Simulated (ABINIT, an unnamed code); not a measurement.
# Quasiparticle gap of Ca2H6Os (Fm-3m) in ABINIT, part 3 of 3

How does a plane-wave GW calculation on Ca2H6Os (Fm-3m) run from the first input to the gap?

ABINIT 10.8.3.22 (patched build); PBEsol and many-body steps on it, plane waves. Known limits of the many-body steps: not at the basis limit; no spin polarisation; d states lean on the start; no spin-orbit coupling; coarse k mesh.

So far. Step 4 (Empty states on the mesh, 2×2×2 mesh, 73 bands): On this mesh the gap is 2.604 eV. Step 5 (Screening, 2×2×2 mesh, 67 bands, screening to 98 eV): Local fields lower ε∞ by 17 %. On a Γ-centred mesh this coarse the value itself is usually too large, while a short band sum pulls it down.

## 6. Self-energy, 2×2×2 mesh, 67 bands, screening to 98 eV

The self-energy is evaluated for the states that the input lists, and the levels follow from it, in one-shot runs by the linearised quasiparticle equation.

This step: G0W0 on PBEsol, plane waves, norm-conserving pseudopotentials.

run.abi reads:

```
acell 3*1.0 Angstrom
rprim 
  -0.000000000000 3.614821300000 3.614821300000
  3.614821300000 -0.000000000000 3.614821300000
  3.614821300000 3.614821300000 -0.000000000000
ntypat 3
znucl 20 1 76
natom 9
typat 1 1 2 2 2 2 2 2 3
xred 
  0.250000000000 0.250000000000 0.250000000000
  0.750000000000 0.750000000000 0.750000000000
  0.762819760000 0.237180240000 0.237180240000
  0.237180240000 0.762819760000 0.762819760000
  0.237180240000 0.762819760000 0.237180240000
  0.762819760000 0.237180240000 0.762819760000
  0.237180240000 0.237180240000 0.762819760000
  0.762819760000 0.762819760000 0.237180240000
  0.000000000000 0.000000000000 0.000000000000
pp_dirpath "pseudos"
pseudos "Ca.upf, H.upf, Os.upf"
ecut 33
ngkpt 2 2 2
nshiftk 1
shiftk 0 0 0
kptopt 1
chksymbreak 0
istwfk *1
occopt 1
irdwfk 1
optdriver 4
nband 67
gwcalctyp 0
ecutsigx 33
symsigma 1
nkptgw 2
kptgw 
  0.5000000000 0.5000000000 0.0000000000
  0.0000000000 0.0000000000 0.0000000000
bdgw 
  20 23
  19 23
ecuteps 3.6
irdscr 1
ppmodel 1
indata_prefix "in"
outdata_prefix "out"
tmpdata_prefix "tmp"
```

Command:

```
$ abinit run.abi > log
```

Numbers of over 12 decimals in the logs are rounded to 6 here.

The program printed:

```text
.Version 10.8.3.22 of ABINIT. v10.8.2 released Aug 2026.

 Symmetries : space group Fm -3 m (#225); Bravais cF (face-center cubic)
[... echo of the input left out ...]
== DATASET  1 ==================================================================
-   mpi_nproc: 1, omp_nthreads: -1 (-1 if OMP is not activated)

--- !DatasetInfo
iteration_state: {dtset: 1, }
dimensions: {natom: 9, nkpt: 3, mband: 67, nsppol: 1, nspinor: 1, nspden: 1, mpw: 5817, }
cutoff_energies: {ecut:  33.0, pawecutdg:  -1.0, }
electrons: {nelect:   4.20000000E+01, charge:   0.00000000E+00, occopt:   1.00000000E+00, tsmear:   1.00000000E-02, }

 SIGMA: Calculation of the GW corrections

 Based on a program developped by R.W. Godby, V. Olevano, G. Onida, and L. Reining.
 Incorporated in ABINIT by V. Olevano, G.-M. Rignanese, and M. Torrent.
.Using double precision arithmetic ; gwpc =  8

[... cell and pseudopotentials left out ...]
--------------------------------------------------------------------------------

 ==== K-mesh for the wavefunctions ====
 Number of points in the irreducible wedge :     3
[... list of points left out ...]
 Together with 48 symmetry operations and time-reversal symmetry
 yields     8 points in the full Brillouin Zone.

 ==== Q-mesh for screening function ====
 Number of points in the irreducible wedge :     3
[... list of points left out ...]
 Together with 48 symmetry operations and time-reversal symmetry
 yields     8 points in the full Brillouin Zone.

 vcoul_init : cutoff-mode = AUXILIARY_FUNCTION
 q-points for optical limit:   1
     1)      0.000010    0.000020    0.000030
 setmesh: FFT mesh size selected  =    50x   50x   50
          total number of points  =       125000

 Number of electrons calculated from density =   42.0000; Expected =   42.0000
 average of density, n =  0.065881
 r_s =    1.5360
 omega_plasma =   24.7592 [eV]

 === KS Band Gaps ===
  >>>> For spin  1
   Minimum direct gap =   2.6043 [eV], located at k-point      :   0.5000  0.5000  0.0000
   Fundamental gap    =   2.6043 [eV], Top of valence bands at :   0.5000  0.5000  0.0000
                                       Bottom of conduction at :   0.5000  0.5000  0.0000
 SIGMA fundamental parameters:
 PLASMON POLE MODEL  1
 number of plane-waves for SigmaX                 5817
 number of plane-waves for SigmaC and W            181
 number of plane-waves for wavefunctions          5817
 number of bands                                    67
 number of independent spin polarizations            1
 number of spinorial components                      1
 number of k-points in IBZ                           3
 number of q-points in IBZ                           3
 number of symmetry operations                      48
 number of k-points in BZ                            8
 number of q-points in BZ                            8
 number of frequencies for dSigma/dE                 9
 frequency step for dSigma/dE [eV]                0.25
 number of omega for Sigma on real axis              0
 max omega for Sigma on real axis  [eV]           0.00
 zcut for avoiding poles [eV]                     0.10

 EPSILON^-1 parameters (SCR file):
 dimension of the eps^-1 matrix on file            181
 dimension of the eps^-1 matrix used               181
 number of plane-waves for wavefunctions          5817
 number of bands                                    67
 number of q-points in IBZ                           3
 number of frequencies                               2
 number of real frequencies                          1
 number of imag frequencies                          1

 matrix elements of self-energy operator (all in [eV])

 Perturbative Calculation

--- !SelfEnergy_ee
iteration_state: {dtset: 1, }
kpoint     : [   0.500,    0.500,    0.000, ]
spin       : 1
KS_gap     :    2.604
QP_gap     :    3.828
Delta_QP_KS:    1.224
data: !SigmaeeData |
     Band     E0 <VxcDFT>   SigX SigC(E0)      Z dSigC/dE  Sig(E)    E-E0       E
       20   4.616 -17.054 -19.640   3.333   0.799  -0.252 -16.458   0.597   5.213
       21   4.616 -17.054 -19.640   3.333   0.799  -0.252 -16.458   0.597   5.213
       22   7.221 -13.746  -8.661  -2.896   0.831  -0.203 -11.926   1.820   9.041
       23   8.171 -12.329  -6.155  -3.600   0.833  -0.201 -10.186   2.143  10.313

--- !SelfEnergy_ee
iteration_state: {dtset: 1, }
kpoint     : [   0.000,    0.000,    0.000, ]
spin       : 1
KS_gap     :    4.543
QP_gap     :    6.518
Delta_QP_KS:    1.976
data: !SigmaeeData |
     Band     E0 <VxcDFT>   SigX SigC(E0)      Z dSigC/dE  Sig(E)    E-E0       E
       19   4.447 -16.649 -19.388   3.335   0.799  -0.252 -16.173   0.476   4.923
       20   4.447 -16.649 -19.388   3.335   0.799  -0.252 -16.173   0.476   4.923
       21   4.447 -16.649 -19.388   3.335   0.799  -0.252 -16.173   0.476   4.923
       22   8.990 -14.735  -8.063  -3.690   0.822  -0.216 -12.284   2.452  11.441
       23   8.990 -14.735  -8.063  -3.690   0.822  -0.216 -12.284   2.452  11.441

== END DATASET(S) ==============================================================
================================================================================

 -outvars: echo values of variables after computation  --------
           etotal      0.0000000000E+00
            nband          67
             nkpt           3
          spgroup         225
 [... the other variables as echoed above ...]

 Calculation completed.
```

Numbers from this step:

```yaml
g0w0_gap_on_the_points_computed: 3.828 eV
starting_gap_on_the_mesh: 2.604 eV
k_of_the_valence_top: 0.5, 0.5, 0
k_of_the_conduction_bottom: 0.5, 0.5, 0
z_at_the_valence_top: 0.799
z_at_the_conduction_bottom: 0.831
least_direct_g0w0_gap_on_the_computed_points: 3.828 eV
```

The gap on the mesh goes from 2.60 eV to 3.83 eV, a correction of +1.22 eV.

Limits: finite bands, cutoff and mesh; no spin polarisation; d states lean on the start; no spin-orbit coupling; coarse k mesh. v1 is the top filled band, c1 the lowest empty one. The levels before and after the correction (eV, zero at the valence-band top of each column):

```csv
,conduction bottom,valence top
Kohn-Sham,2.60,0.00
G0W0,3.83,0.00
```

```csv
,level,energy (eV)
Kohn-Sham,(0.5 0.5 0) v2-v1,0.000
Kohn-Sham,(0.5 0.5 0) c1,2.604
Kohn-Sham,(0.5 0.5 0) c2,3.554
G0W0,(0.5 0.5 0) v2-v1,0.000
G0W0,(0.5 0.5 0) c1,3.828
G0W0,(0.5 0.5 0) c2,5.100
```

## 8. What came out

| Property | Result |
| --- | --- |
| PBEsol gap | 2.60 eV, indirect (only 9 meV under the direct gap) |
| G0W0 gap on the mesh | 3.83 eV |
| GW settings | 2×2×2 mesh, 67 bands, screening to 98 eV, Godby-Needs plasmon pole |
| known limits | not at the basis limit; no spin polarisation; d states lean on the start; no spin-orbit coupling; coarse k mesh |

**Reading.** G0W0 moves the gap on the mesh from 2.60 eV to 3.83 eV (+1.22 eV), with Z of 0.80 and 0.83 at the edges. Local fields lower the RPA ε∞ on this mesh from 5.71 to 4.73; a Γ-centred mesh this coarse tends to raise both, most where the direct gap is narrow, while a short band sum lowers them. Only 2 of the mesh's irreducible points were corrected, so a valley elsewhere could overtake. Bands and cutoff are finite, so the gap is not at the basis limit. The miss can reach some tenths of an eV and take either sign; the mesh is an error of its own. In the G0W0 run levels were corrected at 2 k points alone, so a gap called «on the mesh» is the least over those, and an edge elsewhere would be missed. The 2×2×2 mesh is coarse for this cell, which bears on the long-range parts of exchange and screening. The runs have no spin polarisation. For a closed low-spin shell that is the natural state; where a d or f shell is open it is a constraint, and the gap is then not the crystal's own. With d states at the gap, one-shot GW leans hard on its start. The many-body steps are scalar-relativistic: spin-orbit coupling is not in them.

[Paths, hosts, dates, memory and timing lines, banners, echoed tables and standing remarks are left out of the program output.]

[Logs are printed without paths, hosts, clocks, repeated set-up lines and the standing remarks that a program may print on its own settings, such as how far it seeks lower states.]

[Runs of the session that timed out or met a known fault of the program may be left out.]

[Hosts, paths, dates, database ids (printed as entryN), source tags and the programs' standing remarks are cut or masked in the printed files.]

[G0W0 gaps are taken among the corrected bands and points alone; a level outside them can change the order at an edge.]

[Where the unnamed code stands beside ABINIT at settings called matched, ABINIT's density can come from a denser mesh and the files from another edition; pairs whose starting gaps differed by over 0.03 eV were left out, so agreement reads better than it is.]
